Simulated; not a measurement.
# Vibrations at H_i in CaZnF4 (I4_1/a)

Aim: the vibrational modes that H_i brings to CaZnF4 (I4_1/a) at charge +1. Model: a cell of 48 host atoms with 1 H put in, relaxed beforehand.

Method: plane-wave PAW DFT, LDA; finite-displacement force constants among the atoms nearest to a defect, the others at rest.

## Step 1: The starting structure

The cell holds 49 atoms: 8 Ca, 8 Zn, 32 F and 1 H. Its edges and angles: a = 7.290 Å, b = 7.290 Å, c = 10.740 Å, α = 90.0°, β = 90.0°, γ = 90.0°. It derives from CaZnF4 (space group I4_1/a). Nearest the centre at fractional (0.520, 0.610, 0.455): F24 at 0.86 Å, H49 at 1.20 Å, Zn16 at 1.43 Å, F35 at 2.01 Å, F42 at 2.34 Å, F46 at 2.40 Å, F25 at 2.69 Å, F39 at 2.74 Å. The cell carries charge +1.

The cell's shortest repeat is 7.3 Å.

## Step 2: Vibrational modes, charge +1

Displacing only the atoms next to the defect is far cheaper than the whole cell and serves for modes that stay there; each atom costs up to six self-consistent solves.

The 6 atoms nearest to the defect's light atom are displaced in turn, the others stay at rest.

Contents of phon.qp1/input.yaml:

```yaml
crystal:
  lattice:
    - [5.15459053, 5.15459053, 0.0]
    - [-5.15459053, 5.15459053, 0.0]
    - [0.0, 0.0, 10.74027455]
  atoms:
    - { symbol: Ca, position: [0.25225347222, 0.2287307895, 0.24429628319] }
    - { symbol: Ca, position: [0.24302872341, 0.76495406375, 0.75096819449] }
    - { symbol: Ca, position: [0.74305410224, 0.25845551784, 0.75070750852] }
    - { symbol: Ca, position: [0.76043402511, 0.7368503815, 0.24262827625] }
    - { symbol: Ca, position: [-0.00928232105, 0.00573354542, -7.809482e-05] }
    - { symbol: Ca, position: [0.00400853458, 0.49108246927, 0.49621004117] }
    - { symbol: Ca, position: [0.50165804476, -0.00796442732, 0.50211538506] }
    - { symbol: Ca, position: [0.49287681811, 0.50517263308, 0.00066144912] }
    - { symbol: Zn, position: [0.24502025142, 0.26308488595, 0.76077777539] }
    - { symbol: Zn, position: [0.24141626855, 0.73220565984, 0.24840464951] }
    - { symbol: Zn, position: [0.74116816136, 0.23212163512, 0.25047520515] }
    - { symbol: Zn, position: [0.75567065388, 0.76151117029, 0.76283066782] }
    - { symbol: Zn, position: [-0.00810446631, -0.0162178583, 0.49821983048] }
    - { symbol: Zn, position: [0.00710901871, 0.51104576912, -0.00400106656] }
    - { symbol: Zn, position: [0.50357142672, 0.01418870531, -0.00329168161] }
    - { symbol: Zn, position: [0.44096523251, 0.44259772384, 0.49868764428] }
    - { symbol: F, position: [0.45115552618, 0.24761430391, 0.64069767116] }
    - { symbol: F, position: [0.47566911971, 0.68630478853, 0.17537394032] }
    - { symbol: F, position: [0.969834962, 0.19491470664, 0.16652446388] }
    - { symbol: F, position: [0.95065065265, 0.73704134502, 0.64210338714] }
    - { symbol: F, position: [0.07011900192, 0.21037178271, 0.41897846818] }
    - { symbol: F, position: [-0.00617144531, 0.72906766104, 0.89187817316] }
    - { symbol: F, position: [0.49352124737, 0.22833428728, 0.88988087104] }
    - { symbol: F, position: [0.58845245569, 0.70141420342, 0.43755499415] }
    - { symbol: F, position: [0.49780700675, 0.25553679555, 0.38767321187] }
    - { symbol: F, position: [0.4407041827, 0.7859400994, 0.91814132579] }
    - { symbol: F, position: [0.94216848675, 0.28639592305, 0.91409235299] }
    - { symbol: F, position: [0.99632738604, 0.76611153468, 0.39377671261] }
    - { symbol: F, position: [0.02234106406, 0.31567848603, 0.66797213505] }
    - { symbol: F, position: [0.03450173718, 0.76972496768, 0.14462503071] }
    - { symbol: F, position: [0.53309206616, 0.26634737552, 0.14331233434] }
    - { symbol: F, position: [0.53146338162, 0.81157740182, 0.67102220182] }
    - { symbol: F, position: [0.21488847216, 0.46084334495, 0.09960675779] }
    - { symbol: F, position: [0.22105201902, 0.9666385667, 0.58728429759] }
    - { symbol: F, position: [0.70227468083, 0.49205970417, 0.57103043265] }
    - { symbol: F, position: [0.71445816448, 0.95570123807, 0.09426842594] }
    - { symbol: F, position: [0.25275326667, 0.48810976492, 0.85247568459] }
    - { symbol: F, position: [0.31749503854, 0.94876483531, 0.33464747561] }
    - { symbol: F, position: [0.81093318839, 0.45752528199, 0.33126626222] }
    - { symbol: F, position: [0.75514161068, 0.98966580995, 0.85109599731] }
    - { symbol: F, position: [0.18295216821, 0.03675473362, 0.83416084358] }
    - { symbol: F, position: [0.25292775376, 0.51104405391, 0.35483362818] }
    - { symbol: F, position: [0.73931014894, 0.00844738015, 0.3479381844] }
    - { symbol: F, position: [0.68064213305, 0.53192340361, 0.82890709655] }
    - { symbol: F, position: [0.27401543557, 0.03045860422, 0.08440026125] }
    - { symbol: F, position: [0.26861243563, 0.5619719523, 0.5951313407] }
    - { symbol: F, position: [0.77804459262, 0.06391441778, 0.5878663925] }
    - { symbol: F, position: [0.77652974365, 0.53645641725, 0.080584963] }
    - { symbol: H, position: [0.66375800144, 0.62277576273, 0.50856880694] }
  host:
    repeats: [1, 1, 1]
    atoms:
      - { symbol: Ca, position: [0.25, 0.25, 0.25] }
      - { symbol: Ca, position: [0.25, 0.75, 0.75] }
      # ... 46 more atoms of the perfect host
total_charge: 1
basis:
  ecutwfc: 420
  xc_grid: 2
hamiltonian:
  xc: lda
kpoints:
  mp_grid: { grid: [1, 1, 1] }
scf:
  occupations: { method: fermi_dirac, width: 0.01 }
  max_iter: 100
output: {}
checkpoint:
  read: "../qp1.relax_smeared.run"
  write: "../phon.qp1.run"
  compress: false
  write_wavefunctions: false
  write_every: 100000
phonons:
  supercell: [1, 1, 1]
  displaced_sites: [15, 23, 31, 34, 38, 48]
```

Command:

```
> dft run input.yaml --threads 4 --pin off --max-ram 7536MiB --backend cpu --events-out ev --progress --plain --runs-dir out
```

Numbers of over 12 decimals in the logs are rounded to 6 here.

What it wrote:

```text
[... repeated set-up lines and file paths are left out, and long positions are rounded to six places ...]
Engine: dft, x86_64-unknown-linux-gnu
Pseudopotentials: kind: paw
Pseudopotential: Ca, paw, valence charge 10, recommended cutoff 420 eV (normal), Ca.paw
Pseudopotential: Zn, paw, valence charge 12, recommended cutoff 420 eV (normal), Zn.paw
Pseudopotential: F, paw, valence charge 7, recommended cutoff 420 eV (normal), F.paw
Pseudopotential: H, paw, valence charge 1, recommended cutoff 420 eV (normal), H.paw
Functional definition: SPW92
  exchange = slater_x
  correlation = pw_c
Crystal: 49 atoms, lattice volume = 570.734 Å³
Basis set: ecut = 420 eV, 11163 PW (Γ), exchange–correlation on 100×100×144 points (8 copies of the dense FFT grid, shifted against one another)
Bands: 249, of which v1, the nominal top of the filled ones, is band 200 counted from 1 (199 counted from 0)
Symmetry: 1 space group operations
k-points: 1
Non-local potential: Ca, projectors of the file, l = 0: 3, l = 1: 2, l = 2: 2
Non-local potential: Zn, projectors of the file, l = 0: 2, l = 1: 2, l = 2: 3, l = 3: 1
Non-local potential: F, projectors of the file, l = 0: 2, l = 1: 2, l = 2: 1
Non-local potential: H, projectors of the file, l = 0: 2, l = 1: 1
PAW form: soft (Blöchl's): semilocal exchange-correlation on the pseudo side does not see the compensation charge
PAW frozen core: Ca, regenerated for the run's functional, and the local potential with it (the file was generated under x = pbe(κ = 0.804, μ = 0.219515), c = pbe(β = 0.066725))
PAW frozen core: Zn, regenerated for the run's functional, and the local potential with it (the file was generated under x = pbe(κ = 0.804, μ = 0.219515), c = pbe(β = 0.066725))
PAW frozen core: F, regenerated for the run's functional, and the local potential with it (the file was generated under x = pbe(κ = 0.804, μ = 0.219515), c = pbe(β = 0.066725))
PAW one-centre angular grid: Ca, 110 points (default); XC on 64 Gauss nodes
PAW one-centre angular grid: Zn, 590 points (default); XC on 64 Gauss nodes
PAW one-centre angular grid: F, 110 points (default); XC on 64 Gauss nodes
PAW one-centre angular grid: H, 110 points (default); XC on 64 Gauss nodes
Initial density: read from a saved state, or passed on in memory by an earlier SCF of this step, an earlier step, the calling program or the single point that the run made first
Initial wavefunctions: those read from a saved state, or passed on in memory by an earlier step or the calling program
Functional: x = slater, c = lda
iter 1 solved again at ethr=2.23e-11 eV; its pass at ethr=3.10e-3 eV (dr2=8.94e-8 eV) is discarded
SCF iter   1: F=—  HF=-65635.458371 eV  |F-HF|=—  |Δ(HF+E_count)|=         —  Δρ=3.32e-6  dr2=8.94e-8  ethr=2.23e-11  ⟨swp⟩=1.0  Hψ=694  notcnv=0
preconditioner: auto → Resta (q_TF=auto, 2.571 Å⁻¹)  ε∞=4.4  [insulator: Δε(μ)=4.983 eV  Ē_g=16.477 eV  σ=0.010 eV  W_gap=1.00  n_scr=152 (ndim 8)  ℏωp=30.5 eV  f_vac=0.079  D(μ)=0.00/eV (n_scr^D=0)  ε∞_Penn≈4.4]
SCF iter   2: F=—  HF=-65635.458371 eV  |F-HF|=—  |Δ(HF+E_count)|=   3.65e-9  Δρ=2.10e-6  dr2=4.11e-8  ethr=2.23e-11  ⟨swp⟩=1.0  Hψ=249  notcnv=0
SCF iter   3: F=—  HF=-65635.458371 eV  |F-HF|=—  |Δ(HF+E_count)|=   6.07e-9  Δρ=1.26e-6  dr2=7.06e-9  ethr=1.03e-11  ⟨swp⟩=2.0  Hψ=408  notcnv=0
SCF iter   4: F=—  HF=-65635.458371 eV  |F-HF|=—  |Δ(HF+E_count)|=   3.67e-9  Δρ=3.48e-7  dr2=8.22e-10  ethr=1.76e-12  ⟨swp⟩=2.0  Hψ=384  notcnv=0
SCF iter   5: F=—  HF=-65635.458371 eV  |F-HF|=—  |Δ(HF+E_count)|=  7.28e-11  Δρ=2.98e-7  dr2=2.75e-10  ethr=1.00e-12  ⟨swp⟩=2.0  Hψ=384  notcnv=0
SCF iter   6: F=-65635.458371 eV  HF=-65635.458371 eV  |F-HF|=1.46e-11  |Δ(HF+E_count)|=  7.28e-11  Δρ=5.37e-8  dr2=1.17e-11  ethr=1.00e-12  ⟨swp⟩=4.0  Hψ=886  notcnv=0
SCF 1 converged in 6 iterations: F = -65635.458371 eV  dr2 = 1.17e-11
[...]
SCF 8 converged in 9 iterations: F = -65635.458347 eV  dr2 = 1.95e-12
[...]
SCF 9 converged in 4 iterations: F = -65635.458350 eV  dr2 = 2.03e-12
[...]
SCF 10 converged in 9 iterations: F = -65635.458355 eV  dr2 = 1.02e-12
[...]
SCF 11 converged in 4 iterations: F = -65635.458352 eV  dr2 = 1.74e-12
[...]
SCF 12 converged in 9 iterations: F = -65635.458349 eV  dr2 = 1.55e-12
[...]
SCF 13 converged in 4 iterations: F = -65635.458348 eV  dr2 = 1.87e-12
[...]
SCF 14 converged in 9 iterations: F = -65635.458326 eV  dr2 = 2.77e-12
[...]
SCF 33 converged in 4 iterations: F = -65635.458353 eV  dr2 = 1.50e-12
[...]
SCF 34 converged in 9 iterations: F = -65635.458346 eV  dr2 = 1.47e-12
[...]
SCF 35 converged in 4 iterations: F = -65635.458345 eV  dr2 = 1.98e-12
[...]
SCF 36 converged in 9 iterations: F = -65635.458350 eV  dr2 = 1.53e-12
[...]
SCF 37 converged in 4 iterations: F = -65635.458352 eV  dr2 = 1.62e-12
SCF converged after 6 iterations
Free energy (F): -65635.458371 eV
Harris-Foulkes:  -65635.458371 eV  (|F-HF|=1.46e-11)
Internal energy: -65635.458371 eV  (E = F + TS)
E sigma→0 (E₀):  -65635.458371 eV
Fermi energy:    6.295035 eV
--- Per-component energies (eV) ---
  E_band       = -1803.723929
  E_kinetic    = 9866.362214
  E_local      = -36617.583006  (includes V_loc(G=0)·N_el)
  E_nonlocal   = 7968.452955
  E_hartree    = 13983.365649
  E_xc         = -4660.220022
  E_vxc        = -5019.420399  (∫ρ·V_xc dr)
  E_paw        = -26647.831223  (= ΣΔE_a)
  E_vpaw       = -5968.328393  (= ΣTr[D̂ρ^β])
  E_aug_tail   = 0.061204  (compensation charges beyond the density's cutoff)
  E_ewald      = -29546.412653
  E_core_change = 18.346512  (= ΣΔE_core)
  E_smearing   = -0.000000  (= −TS)
  E_closure    = 0.000000  (closes the sum)
  E_deformation_potential = 14.495173  (in the stress; not in F)
  Σ components = -65635.458371   (vs F -65635.458371, Δ=0.00e0)
--- Forces (eV/Å), atoms counted from 1 ---
  atom   1  Ca     0.00021361    -0.00038124    -0.00037802
  atom   2  Ca    -0.00055921     0.00030085     0.00076434
  [... 4 atoms left out ...]
  atom   7  Ca    -0.00209796     0.00112308    -0.00047948
  [... 8 atoms left out ...]
  atom  16  Zn     0.00119321    -0.00060861    -0.00130326
  [... 7 atoms left out ...]
  atom  24  F      0.00061050    -0.00040620    -0.00064431
  atom  25  F     -0.00039908     0.00029421     0.00120365
  [... 6 atoms left out ...]
  atom  32  F     -0.00055913     0.00053844     0.00024243
  [... 2 atoms left out ...]
  atom  35  F     -0.00009298    -0.00036838     0.00113448
  [... 3 atoms left out ...]
  atom  39  F      0.00020058     0.00007780    -0.00032365
  [... 2 atoms left out ...]
  atom  42  F      0.00025556    -0.00041690     0.00017186
  [... 3 atoms left out ...]
  atom  46  F      0.00041957    -0.00017506     0.00074055
  [... 2 atoms left out ...]
  atom  49  H      0.00038533     0.00053496    -0.00030571
  max |Σ_I F_I| component: 2.63e-6 eV/Å
--- Band table (eV) ---
  k-point 0: bands = ["-32.0020", "-31.9684", "-31.9357", "-31.7847", [... 241 left out ...] "14.3318", "14.3347", "14.3830", "14.4361"]
--- Phonons: 36 displaced members + reference (amplitude 0.0025 Å, Σ member SCF iterations 241) ---
  symmetry images taken by strict's conditions (phonons.symmetry_images: auto; settled by no image being taken that strict refuses)
  force constants formed among 6 of 49 sites (Zn 15, F 23, F 31, F 34, F 38, H 48); the other 43 at rest. The modes move the named sites alone.
  the frequencies, the zero-point energy and the sums are of the block with the acoustic sum rule laid on its rows. Row sums over every site: 3.3e-4 eV/Å² at the most
  transpose residual: 8.5e-5 eV/Å²
  largest component of a force at the reference: 1.3e-3 eV/Å on a named site, 2.1e-3 eV/Å on a site at rest
  frequencies among the named sites at Γ of the cell (cm⁻¹): 133.95 137.47 152.43 156.13 181.30 191.01 210.49 250.55 292.10 294.14 306.78 318.43 404.96 411.39 598.64 1011.60 1374.56 1738.79
  unstable modes among the named sites: 0
  frequencies as built, with no sum rule (cm⁻¹): 133.95 137.48 152.43 156.13 181.30 191.01 210.49 250.56 292.11 294.15 306.78 318.43 404.95 411.39 598.64 1011.61 1374.55 1738.81
  zero-point energy: 0.506148 eV/cell   skipped modes (ω ≤ 0): 0
  not written: the harmonic force-constant file, the file of eigenvectors (these modes' are written with the force constants), the density of states and the dispersion, which are of every site
```

Wall time 66 s (4 threads of Intel Xeon Platinum 8488C (Sapphire Rapids), shared host); peak memory 0.81 GiB; 3.9 min of CPU time.

Reading the cycles: dr2 is the Hartree energy of the density residual (eV), the measure of convergence; HF is the Harris–Foulkes estimate of the energy, which meets the free energy F at convergence.

Frequencies (cm⁻¹): 134, 137, 152, 156, 181, 191, 210, 251, 292, 294, 307, 318, 405, 411, 599, 1012, 1375, 1739.

The highest modes, neighbours within 0.3 cm⁻¹ together, with the atoms that hold the largest share of the mass-weighted motion:

```csv
mode (cm⁻¹),modes,mostly on,share
1739,1,H49,0.95
1375,1,H49,0.98
1012,1,H49,0.95
599,1,2 F atoms,0.97
411,1,F39,0.98
405,1,F32,0.98
318,1,Zn16,0.89
307,1,4 F atoms,0.91
294,1,3 F atoms,0.91
292,1,3 F atoms,0.94
251,1,3 F atoms,0.95
210,1,4 F atoms,0.90
```

Displacements in the mode at 1739 cm⁻¹, the longest set to 1:

| atom | x | y | z |
| --- | --- | --- | --- |
| H49 | -0.74 | -0.22 | -0.64 |
| F24 | 0.04 | 0.00 | 0.03 |

The same force constants with one atom's mass changed (harmonic; one of equivalent atoms and modes; a selection: the three modes with most weight on each atom were tried, and rows pass where the shift fits the atom's share). 0.113 u is the muon, whose zero-point motion makes the harmonic value poor.

```
atom  mass (u)  new mass (u)  mode (cm⁻¹)  with the new mass (cm⁻¹)  old over new
 H49     1.008         0.113         1739                      5078         0.342
 H49     1.008         0.113         1375                      4066         0.338
 H49     1.008         0.113         1012                      2952         0.343
 H49     1.008         2.014         1739                      1261         1.379
 H49     1.008         2.014         1375                       982         1.400
 H49     1.008         2.014         1012                       735         1.376
 H49     1.008         3.016         1739                      1058         1.643
 H49     1.008         3.016         1375                       810         1.696
 H49     1.008         3.016         1012                       624         1.621
```

## Step 3: Results

```
atoms displaced      : 6
highest modes        : 1739, 1375, 1012, 599 cm⁻¹
highest mode lies on : H49, share 0.95
```

In words: The highest mode among the displaced atoms lies at 1739 cm⁻¹, with a share of 0.95 on H49. In the relaxed cell the nearest neighbours of H49 are F24 at 1.10 Å, F35 at 1.20 Å and Zn16 at 2.09 Å. The host's own highest mode isn't part of this session. A mode that lies inside the host's spectrum is discrete here only because the far atoms are held, so locality is settled only for modes far above it, such as stretches of hydrogen. Deuterium moves the 1739 cm⁻¹ mode to 1261 cm⁻¹, a ratio of 1.379 against √2 = 1.414 for a hydrogen on a fixed wall. These values are harmonic: anharmonicity lowers a free stretch of hydrogen by some per cent, and for hydrogen in a short hydrogen bond or a bridge it is much larger. Limits: harmonic modes at zero temperature, the far atoms held, one cell of 49 atoms sampled at the zone centre, and LDA's own bond lengths, which move frequencies by a few per cent.

[Logs are printed without paths, hosts, clocks, repeated set-up lines and the standing remarks that a program may print on its own settings, such as how far it seeks lower states.]

[Hosts, paths, dates, database ids (printed as entryN), source tags and the programs' standing remarks are cut or masked in the printed files.]

[For some hosts the program warned that the k-mesh of the response run may be too coarse for force constants and the static dielectric constant; such warnings are not shown here.]
